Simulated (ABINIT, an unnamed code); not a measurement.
# TlBr (Pm-3m): modes at Γ and the response to a field, part 2 of 3

Which modes does TlBr (Pm-3m) have at the zone centre?

ABINIT 10.8.3; DFT LDA, scalar-relativistic, plane waves, PseudoDojo norm-conserving pseudopotentials.

So far. Step 5 (Zone-centre response): The acoustic modes at Γ come out as far as 0.2 cm⁻¹ from zero, where they should vanish, a small numerical error; the Born charges miss their sum rule by 0.0016 e, which is good. The relaxed cell has a = 3.839 Å (conventional setting).

## (6) Zone-centre analysis

anaddb reads the merged derivatives, imposes the acoustic sum rule and charge neutrality, and adds the LO-TO term along chosen directions.

anaddb.abi reads:

```
ddb_filepath "gamma_DDB"
output_file "anaddb.abo"
outdata_prefix "anaddb"
asr 1
chneut 1
enunit 2
eivec 1
nph1l 1
qph1l 0.0 0.0 0.0 1.0
dieflag 1
nph2l 3
qph2l 
    1.0 0.0 0.0 0.0
    0.0 0.0 1.0 0.0
    1.0 1.0 1.0 0.0
```

mrgddb.in reads:

```
gamma_DDB
merged
2
dfpt_gammao_DS2_DDB
gso_DDB
```

Launch:

```bash
mrgddb < mrgddb.in > mrgddb.log
OMP_NUM_THREADS=1 anaddb anaddb.abi > anaddb.log
```

anaddb.abo, the main output file:

```text
[banners, grids, parts of the stress and lines that vanish by symmetry left out]
-outvars_anaddb: echo values of input variables ----------------------

 Flags :
[...]
Dielectric Tensor and Effective Charges
[...]
Effective charge tensors after
[...]
Phonon wavevector (reduced coordinates) :  0.00000  0.00000  0.00000
 Phonon energies in Hartree :
[...]
Phonon energies in meV     :
-  0.000000E+00  0.000000E+00  0.000000E+00  5.944150E+00  5.944150E+00
-  5.944150E+00
 Phonon frequencies in cm-1    :
-  0.000000E+00  0.000000E+00  0.000000E+00  4.794281E+01  4.794281E+01
-  4.794281E+01
 Phonon frequencies in Thz     :
-  0.000000E+00  0.000000E+00  0.000000E+00  1.437289E+00  1.437289E+00
-  1.437289E+00
 Phonon energies in Kelvin  :
-  0.000000E+00  0.000000E+00  0.000000E+00  6.897900E+01  6.897900E+01
-  6.897900E+01
[...]
-  1  0.00000000E+00  0.00000000E+00  1.38912469E-03
-     0.00000000E+00  0.00000000E+00  0.00000000E+00
-  2  0.00000000E+00  0.00000000E+00  1.38912457E-03
-     0.00000000E+00  0.00000000E+00  0.00000000E+00
[...]
-  1  0.00000000E+00  1.38912469E-03  0.00000000E+00
-     0.00000000E+00  0.00000000E+00  0.00000000E+00
-  2  0.00000000E+00  1.38912457E-03  0.00000000E+00
-     0.00000000E+00  0.00000000E+00  0.00000000E+00
[...]
-  1  1.38912469E-03  0.00000000E+00  0.00000000E+00
-     0.00000000E+00  0.00000000E+00  0.00000000E+00
-  2  1.38912457E-03  0.00000000E+00  0.00000000E+00
-     0.00000000E+00  0.00000000E+00  0.00000000E+00
[...]
-  1  0.00000000E+00  0.00000000E+00  8.68565848E-04
-     0.00000000E+00  0.00000000E+00  0.00000000E+00
-  2  0.00000000E+00  0.00000000E+00 -2.22167063E-03
-     0.00000000E+00  0.00000000E+00  0.00000000E+00
[...]
-  1  0.00000000E+00  8.68565848E-04  0.00000000E+00
-     0.00000000E+00  0.00000000E+00  0.00000000E+00
-  2  0.00000000E+00 -2.22167063E-03  0.00000000E+00
-     0.00000000E+00  0.00000000E+00  0.00000000E+00
[...]
-  1  8.68565848E-04  0.00000000E+00  0.00000000E+00
-     0.00000000E+00  0.00000000E+00  0.00000000E+00
-  2 -2.22167063E-03  0.00000000E+00  0.00000000E+00
-     0.00000000E+00  0.00000000E+00  0.00000000E+00
[...]
-     1          0.000000     0.000000     0.000000     0.000000
-     2          0.000000     0.000000     0.000000     0.000000
-     3          0.000000     0.000000     0.000000     0.000000
-     4          0.000000     0.000000     2.891304     2.891304
-     5         -0.000000     2.891304     0.000000     2.891304
-     6          2.891304     0.000000     0.000000     2.891304
[...]
-   1     Real    0.0000E+00  0.0000E+00  0.0000E+00  0.0000E+00  0.0000E+00  0.0000E+00  0.0000E+00
[...]
-   2     Real    0.0000E+00  0.0000E+00  0.0000E+00  0.0000E+00  0.0000E+00  0.0000E+00  0.0000E+00
[...]
-   3     Real    0.0000E+00  0.0000E+00  0.0000E+00  0.0000E+00  0.0000E+00  0.0000E+00  0.0000E+00
[...]
-   4     Real    0.0000E+00  0.0000E+00  4.7568E-05  0.0000E+00  0.0000E+00  0.0000E+00  4.7568E-05
[...]
-   5     Real    0.0000E+00  4.7568E-05  0.0000E+00  0.0000E+00  0.0000E+00  0.0000E+00  4.7568E-05
[...]
-   6     Real    4.7568E-05  0.0000E+00  0.0000E+00  0.0000E+00  0.0000E+00  0.0000E+00  4.7568E-05
[...]
Phonon at Gamma, with non-analyticity in the
[...]
Phonon energies in Hartree :
[...]
Phonon energies in meV     :
-  0.000000E+00  0.000000E+00  0.000000E+00  5.944150E+00  5.944150E+00
-  1.407287E+01
 Phonon frequencies in cm-1    :
-  0.000000E+00  0.000000E+00  0.000000E+00  4.794281E+01  4.794281E+01
-  1.135053E+02
 Phonon frequencies in Thz     :
-  0.000000E+00  0.000000E+00  0.000000E+00  1.437289E+00  1.437289E+00
-  3.402804E+00
 Phonon energies in Kelvin  :
-  0.000000E+00  0.000000E+00  0.000000E+00  6.897900E+01  6.897900E+01
-  1.633088E+02
[...]
-  1  0.00000000E+00  0.00000000E+00  1.38912469E-03
-     0.00000000E+00  0.00000000E+00  0.00000000E+00
-  2  0.00000000E+00  0.00000000E+00  1.38912457E-03
-     0.00000000E+00  0.00000000E+00  0.00000000E+00
[...]
Phonon at Gamma, with non-analyticity in the
[...]
Phonon energies in Hartree :
[...]
Phonon energies in meV     :
-  0.000000E+00  0.000000E+00  0.000000E+00  5.944150E+00  5.944150E+00
-  1.407287E+01
 Phonon frequencies in cm-1    :
-  0.000000E+00  0.000000E+00  0.000000E+00  4.794281E+01  4.794281E+01
-  1.135053E+02
 Phonon frequencies in Thz     :
-  0.000000E+00  0.000000E+00  0.000000E+00  1.437289E+00  1.437289E+00
-  3.402804E+00
 Phonon energies in Kelvin  :
-  0.000000E+00  0.000000E+00  0.000000E+00  6.897900E+01  6.897900E+01
-  1.633088E+02
[...]
Phonon at Gamma, with non-analyticity in the
[...]
Phonon energies in Hartree :
[...]
Phonon energies in meV     :
-  0.000000E+00  0.000000E+00  0.000000E+00  5.944150E+00  5.944150E+00
-  1.407287E+01
 Phonon frequencies in cm-1    :
-  0.000000E+00  0.000000E+00  0.000000E+00  4.794281E+01  4.794281E+01
-  1.135053E+02
 Phonon frequencies in Thz     :
-  0.000000E+00  0.000000E+00  0.000000E+00  1.437289E+00  1.437289E+00
-  3.402804E+00
 Phonon energies in Kelvin  :
-  0.000000E+00  0.000000E+00  0.000000E+00  6.897900E+01  6.897900E+01
-  1.633088E+02
[...]
-  1  0.00000000E+00 -1.38912468E-03  0.00000000E+00
-     0.00000000E+00  0.00000000E+00  0.00000000E+00
-  2  0.00000000E+00 -1.38912459E-03  0.00000000E+00
-     0.00000000E+00  0.00000000E+00  0.00000000E+00
[...]
-  1  1.38912468E-03  0.00000000E+00  0.00000000E+00
-     0.00000000E+00  0.00000000E+00  0.00000000E+00
-  2  1.38912459E-03  0.00000000E+00  0.00000000E+00
-     0.00000000E+00  0.00000000E+00  0.00000000E+00
[...]
-  1  8.88068188E-05  5.64930923E-04 -6.53737741E-04
-     0.00000000E+00  0.00000000E+00  0.00000000E+00
-  2 -2.27155490E-04 -1.44501472E-03  1.67217021E-03
-     0.00000000E+00  0.00000000E+00  0.00000000E+00
[...]
-  1  7.03598681E-04 -4.28708302E-04 -2.74890379E-04
-     0.00000000E+00  0.00000000E+00  0.00000000E+00
-  2 -1.79970756E-03  1.09657621E-03  7.03131355E-04
-     0.00000000E+00  0.00000000E+00  0.00000000E+00
[...]
Direction                     Dielectric constant
[...]
0.00000   0.00000   1.00000     39.93632023
   1.00000   1.00000   1.00000     39.93632023
-
```

Numbers from this step:

```
mean static dielectric constant      : 39.94
highest mode moved by the LO-TO term : 113.5 cm⁻¹
```

No LO-TO term; unit eigenvectors of the mass-weighted matrix, from anaddb's displacements. The modes at Γ (shares of kinetic energy by element, %):

```
mode  frequency (cm⁻¹)  symmetry  Tl %  Br %
   1               0.0  acoustic    72    28
   2               0.0  acoustic    72    28
   3               0.0  acoustic    72    28
   4              47.9       T1u    28    72
   5              47.9       T1u    28    72
   6              47.9       T1u    28    72
```

Displacements in mode 4 (47.9 cm⁻¹), the largest set to 1:
```
Tl1  0.00  0.00  0.39
Br2  0.00  0.00 -1.00
```

Trace of the oscillator strength, degenerate modes summed. Lines of the infrared spectrum (strongest = 100):

| position (cm⁻¹) | lines merged | IR intensity, relative |
| --- | --- | --- |
| 48 | 3 | 100 |

Static dielectric tensor (ions relaxed, fixed cell):

```
39.94  0.00  0.00
 0.00 39.94  0.00
 0.00  0.00 39.94
```

The rule moves no optical mode by more than 0.1 cm⁻¹.

## (7) Sum rules set otherwise (asr 0)

Without the rule the raw error of the acoustic modes shows.

anaddb.abi: that of step 6 with these lines changed.

```diff
@@ -3,4 +3,4 @@
 outdata_prefix "anaddb"
-asr 1
-chneut 1
+asr 0
+chneut 0
 enunit 2
```

mrgddb.in is that of step 6.

anaddb.abo, the main output file:

```text
[banners, grids, parts of the stress and lines that vanish by symmetry left out]
-outvars_anaddb: echo values of input variables ----------------------

 Flags :
[...]
Dielectric Tensor and Effective Charges
[...]
Effective charge tensors after
[...]
Phonon wavevector (reduced coordinates) :  0.00000  0.00000  0.00000
 Phonon energies in Hartree :
[...]
Phonon energies in meV     :
-  2.865340E-02  2.865342E-02  2.865349E-02  5.944209E+00  5.944209E+00
-  5.944209E+00
 Phonon frequencies in cm-1    :
-  2.311053E-01  2.311054E-01  2.311060E-01  4.794328E+01  4.794328E+01
-  4.794328E+01
 Phonon frequencies in Thz     :
-  6.928361E-03  6.928367E-03  6.928384E-03  1.437303E+00  1.437303E+00
-  1.437303E+00
 Phonon energies in Kelvin  :
-  3.325089E-01  3.325092E-01  3.325100E-01  6.897968E+01  6.897968E+01
-  6.897968E+01
[...]
-  1  0.00000000E+00  0.00000000E+00  1.38912157E-03
-     0.00000000E+00  0.00000000E+00  0.00000000E+00
-  2  0.00000000E+00  0.00000000E+00  1.38913256E-03
-     0.00000000E+00  0.00000000E+00  0.00000000E+00
[...]
-  1  0.00000000E+00  1.38912157E-03  0.00000000E+00
-     0.00000000E+00  0.00000000E+00  0.00000000E+00
-  2  0.00000000E+00  1.38913256E-03  0.00000000E+00
-     0.00000000E+00  0.00000000E+00  0.00000000E+00
[...]
-  1  1.38912157E-03  0.00000000E+00  0.00000000E+00
-     0.00000000E+00  0.00000000E+00  0.00000000E+00
-  2  1.38913256E-03  0.00000000E+00  0.00000000E+00
-     0.00000000E+00  0.00000000E+00  0.00000000E+00
[...]
-  1  0.00000000E+00  0.00000000E+00  8.68570844E-04
-     0.00000000E+00  0.00000000E+00  0.00000000E+00
-  2  0.00000000E+00  0.00000000E+00 -2.22166563E-03
-     0.00000000E+00  0.00000000E+00  0.00000000E+00
[...]
-  1  0.00000000E+00  8.68570844E-04  0.00000000E+00
-     0.00000000E+00  0.00000000E+00  0.00000000E+00
-  2  0.00000000E+00 -2.22166563E-03  0.00000000E+00
-     0.00000000E+00  0.00000000E+00  0.00000000E+00
[...]
-  1  8.68570844E-04  0.00000000E+00  0.00000000E+00
-     0.00000000E+00  0.00000000E+00  0.00000000E+00
-  2 -2.22166563E-03  0.00000000E+00  0.00000000E+00
-     0.00000000E+00  0.00000000E+00  0.00000000E+00
[...]
-     1          0.000000     0.000000     0.001124     0.001124
-     2          0.000000     0.001124     0.000000     0.001124
-     3          0.001124    -0.000000     0.000000     0.001124
-     4          0.000000     0.000000     2.890852     2.890852
-     5         -0.000000     2.890852     0.000000     2.890852
-     6          2.890852     0.000000     0.000000     2.890852
[...]
-   1     Real    0.0000E+00  0.0000E+00  4.8763E-12  0.0000E+00  0.0000E+00  0.0000E+00  4.8763E-12
[...]
-   2     Real    0.0000E+00  4.8763E-12  0.0000E+00  0.0000E+00  0.0000E+00  0.0000E+00  4.8763E-12
[...]
-   3     Real    4.8763E-12  0.0000E+00  0.0000E+00  0.0000E+00  0.0000E+00  0.0000E+00  4.8763E-12
[...]
-   4     Real    0.0000E+00  0.0000E+00  4.7553E-05  0.0000E+00  0.0000E+00  0.0000E+00  4.7553E-05
[...]
-   5     Real    0.0000E+00  4.7553E-05  0.0000E+00  0.0000E+00  0.0000E+00  0.0000E+00  4.7553E-05
[...]
-   6     Real    4.7553E-05  0.0000E+00  0.0000E+00  0.0000E+00  0.0000E+00  0.0000E+00  4.7553E-05
[...]
Phonon at Gamma, with non-analyticity in the
[...]
Phonon energies in Hartree :
[...]
Phonon energies in meV     :
-  2.865340E-02  2.865342E-02  2.870539E-02  5.944209E+00  5.944209E+00
-  1.407107E+01
 Phonon frequencies in cm-1    :
-  2.311053E-01  2.311054E-01  2.315246E-01  4.794328E+01  4.794328E+01
-  1.134908E+02
 Phonon frequencies in Thz     :
-  6.928361E-03  6.928367E-03  6.940932E-03  1.437303E+00  1.437303E+00
-  3.402369E+00
 Phonon energies in Kelvin  :
-  3.325089E-01  3.325092E-01  3.331122E-01  6.897968E+01  6.897968E+01
-  1.632880E+02
[...]
-  1  0.00000000E+00  0.00000000E+00  1.38912157E-03
-     0.00000000E+00  0.00000000E+00  0.00000000E+00
-  2  0.00000000E+00  0.00000000E+00  1.38913256E-03
-     0.00000000E+00  0.00000000E+00  0.00000000E+00
[...]
Phonon at Gamma, with non-analyticity in the
[...]
Phonon energies in Hartree :
[...]
Phonon energies in meV     :
-  2.865342E-02  2.865349E-02  2.870529E-02  5.944209E+00  5.944209E+00
-  1.407107E+01
 Phonon frequencies in cm-1    :
-  2.311054E-01  2.311060E-01  2.315238E-01  4.794328E+01  4.794328E+01
-  1.134908E+02
 Phonon frequencies in Thz     :
-  6.928367E-03  6.928384E-03  6.940909E-03  1.437303E+00  1.437303E+00
-  3.402369E+00
 Phonon energies in Kelvin  :
-  3.325092E-01  3.325100E-01  3.331111E-01  6.897968E+01  6.897968E+01
-  1.632880E+02
[...]
Phonon at Gamma, with non-analyticity in the
[...]
Phonon energies in Hartree :
[...]
Phonon energies in meV     :
-  2.865341E-02  2.865347E-02  2.870533E-02  5.944209E+00  5.944209E+00
-  1.407107E+01
 Phonon frequencies in cm-1    :
-  2.311053E-01  2.311058E-01  2.315241E-01  4.794328E+01  4.794328E+01
-  1.134908E+02
 Phonon frequencies in Thz     :
-  6.928364E-03  6.928378E-03  6.940919E-03  1.437303E+00  1.437303E+00
-  3.402369E+00
 Phonon energies in Kelvin  :
-  3.325090E-01  3.325097E-01  3.331116E-01  6.897968E+01  6.897968E+01
-  1.632880E+02
[...]
-  1  1.12527647E-03 -6.82523781E-04 -4.44491701E-04
-     0.00000000E+00  0.00000000E+00  0.00000000E+00
-  2  1.12528504E-03 -6.82529521E-04 -4.44495557E-04
-     0.00000000E+00  0.00000000E+00  0.00000000E+00
[...]
-  1  8.02729198E-04  8.01633897E-04  8.01269456E-04
-     0.00000000E+00  0.00000000E+00  0.00000000E+00
-  2  8.03204921E-04  8.02109611E-04  8.01745167E-04
-     0.00000000E+00  0.00000000E+00  0.00000000E+00
[...]
-  1  8.88093927E-05  5.64932914E-04 -6.53742307E-04
-     0.00000000E+00  0.00000000E+00  0.00000000E+00
-  2 -2.27160257E-04 -1.44500826E-03  1.67216851E-03
-     0.00000000E+00  0.00000000E+00  0.00000000E+00
[...]
-  1  7.03602467E-04 -4.28712424E-04 -2.74890043E-04
-     0.00000000E+00  0.00000000E+00  0.00000000E+00
-  2 -1.79970285E-03  1.09657798E-03  7.03124871E-04
-     0.00000000E+00  0.00000000E+00  0.00000000E+00
[...]
Direction                     Dielectric constant
[...]
0.00000   0.00000   1.00000     39.92533005
   1.00000   1.00000   1.00000     39.92533005
-
```

Numbers from this step:

| Quantity | Value |
| --- | --- |
| mean static dielectric constant | 39.93 |

Zone-centre frequencies as printed; negative means imaginary. Modes:

| mode | frequency (cm⁻¹) |
| --- | --- |
| 1 | 0.23 |
| 2 | 0.23 |
| 3 | 0.23 |
| 4 | 47.94 |
| 5 | 47.94 |
| 6 | 47.94 |

(Part 2 of 3 ends here.)

[Host names and launcher messages were left out of these logs when they were recorded.]

[Logs are printed without paths, hosts, clocks, repeated set-up lines and the standing remarks that a program may print on its own settings, such as how far it seeks lower states.]

[Hosts, paths, dates, database ids (printed as entryN), source tags and the programs' standing remarks are cut or masked in the printed files.]
